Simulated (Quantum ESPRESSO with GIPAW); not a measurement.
# AlPO4: how strain moves the 27Al line

GIPAW runs (PBEsol, plane-wave PAW from pslibrary 1.0.0 recipes, cutoffs 55 and 330 Ry, one 4×4×3 mesh for all shielding runs; Quantum ESPRESSO with GIPAW, a patched development version; no spin-orbit coupling, no macroscopic shape term) on AlPO4, space group P6_3mc before straining. The cell below is strained along the z axis of the cell given, with the other two held, and the atoms are relaxed in pw.x at each strain, zero included.

```
CELL_PARAMETERS angstrom
5.09760 0.00000 0.00000
-2.54880 4.41465 0.00000
0.00000 0.00000 8.34410
ATOMIC_POSITIONS crystal
P 0.66667 0.33333 0.93684
P 0.33333 0.66667 0.43684
Al 0.66667 0.33333 0.56232
Al 0.33333 0.66667 0.06232
O 0.49152 0.98303 0.49616
O 0.98303 0.49152 0.99616
O 0.49152 0.50848 0.49616
O 0.50848 0.01697 0.99616
O 0.01697 0.50848 0.49616
O 0.50848 0.49152 0.99616
O 0.66667 0.33333 0.75917
O 0.33333 0.66667 0.25917
```

The cell is an entry of the Crystallography Open Database; it need not be the form that is stable at ambient conditions.

The bonds are those of Al (atom 3; AlO4). One row is withheld.

```csv
strain (%),mean bond (Å),σ_iso P (ppm),σ_iso Al (ppm),σ_iso O(1) (ppm),σ_iso O(2) (ppm),span Al (ppm)
-2,1.6293,342.37,502.36,206.21,201.48,8.1
-1.5,1.6324,342.05,503.36,205.83,202.10,5.6
-1,1.6356,341.72,504.38,205.41,202.69,3.1
0,1.6422,341.00,506.42,204.47,203.75,1.0
+0.5,1.6456,340.64,507.47,203.97,204.24,3.2
+1,1.6491,?,?,?,?,?
+2,1.6561,339.43,510.62,202.28,205.47,8.4
```

**Task.** Fit σ_iso of Al against strain, judge whether a straight line is enough, and predict the withheld row at +1 %.

1. With n = 6: Σx = -2.000, Σy = 3034.61, Σx² = 11.5000, Σxy = -989.165.

2. Slope b = (nΣxy − ΣxΣy)/(nΣx² − (Σx)²) = 2.07 ppm per %, intercept a = (Σy − bΣx)/n = 506.46 ppm.

3. Residuals (run less line), in the order of the table: +0.03, +0.00, -0.01, -0.04, -0.02, +0.03 ppm. They bend in one sense; the largest is 0.4 % of the range of σ, so a line serves for most purposes and a parabola takes up the rest: σ = 506.43 + 2.066 x + 0.016 x², with residuals of 0.01 ppm or less.

4. At +1 % (inside the fitted range) the line gives 508.52 ppm and the parabola 508.51 ppm.

5. The run gives:

```csv
strain (%),mean bond (Å),σ_iso P (ppm),σ_iso Al (ppm),σ_iso O(1) (ppm),σ_iso O(2) (ppm),span Al (ppm)
+1,1.6491,340.26,508.52,203.44,204.70,5.0
```

Prediction less run: the line misses by +0.00 ppm, the parabola by -0.01 ppm. By the parabola, a strain of +1 % changes σ of Al by +2.08 ppm and one of −1 % by -2.05 ppm; the mean slope is +2.07 ppm per %, or 3.1 ppm for 0.01 Å of mean bond length. The shift moves the opposite way, scaled by the slope of a reference line. Over the table σ of P goes from 342.37 to 339.43 ppm. Over the table σ of O(1) goes from 206.21 to 202.28 ppm. Over the table σ of O(2) goes from 201.48 to 205.47 ppm. Zero strain is the database's lattice with relaxed atoms, not this functional's rest cell, and neither cutoff nor mesh was tested for the slopes. The omitted shape term, common to all sites, changes with strain too. This build of gipaw.x prints that it is not audited and that its numbers are no references by themselves. The relaxations ran on cheaper settings and stop at small residual forces, which adds noise that small residuals can't be told from. 27Al is quadrupolar, so a real line also moves with the field gradient, which is not computed here. pw.x warned of eigenvalues not converged in some cycles of these runs, which then met the threshold.

Wall times in the study that this comes from, which may hold more runs than are used here (PBEsol, AlPO4, 12 atoms), all on 4 MPI ranks of Intel Xeon 6975P-C (Granite Rapids), shared host:

| program | run | k-mesh | cutoff | runs | wall time |
| --- | --- | --- | --- | --- | --- |
| Quantum ESPRESSO's pw.x | SCF | 4×4×3 | 55 Ry | 8 | 59 s to 2.1 min each |
| Quantum ESPRESSO's pw.x | relaxation of atoms | 4×4×2 | 50 Ry | 1 | 3.2 min |
| Quantum ESPRESSO's gipaw.x | NMR shieldings | 4×4×3 | 55 Ry | 7 | 3.7 to 3.9 min each |
| Quantum ESPRESSO's pw.x | relaxation of atoms | 4×4×3 | 50 Ry | 6 | 3 to 3.8 min each |

Each time is that of one step. Some steps read the files of earlier runs, which need not all be listed here.

[Banner, clock, file and message-heading lines were taken out of the pw.x and gipaw.x logs.]

[Logs are printed without paths, hosts, clocks, repeated set-up lines and the standing remarks that a program may print on its own settings, such as how far it seeks lower states.]

[Hosts, paths, dates, database ids (printed as entryN), source tags and the programs' standing remarks are cut or masked in the printed files.]

[This study's Quantum ESPRESSO runs used a patched development version (8.0dev).]
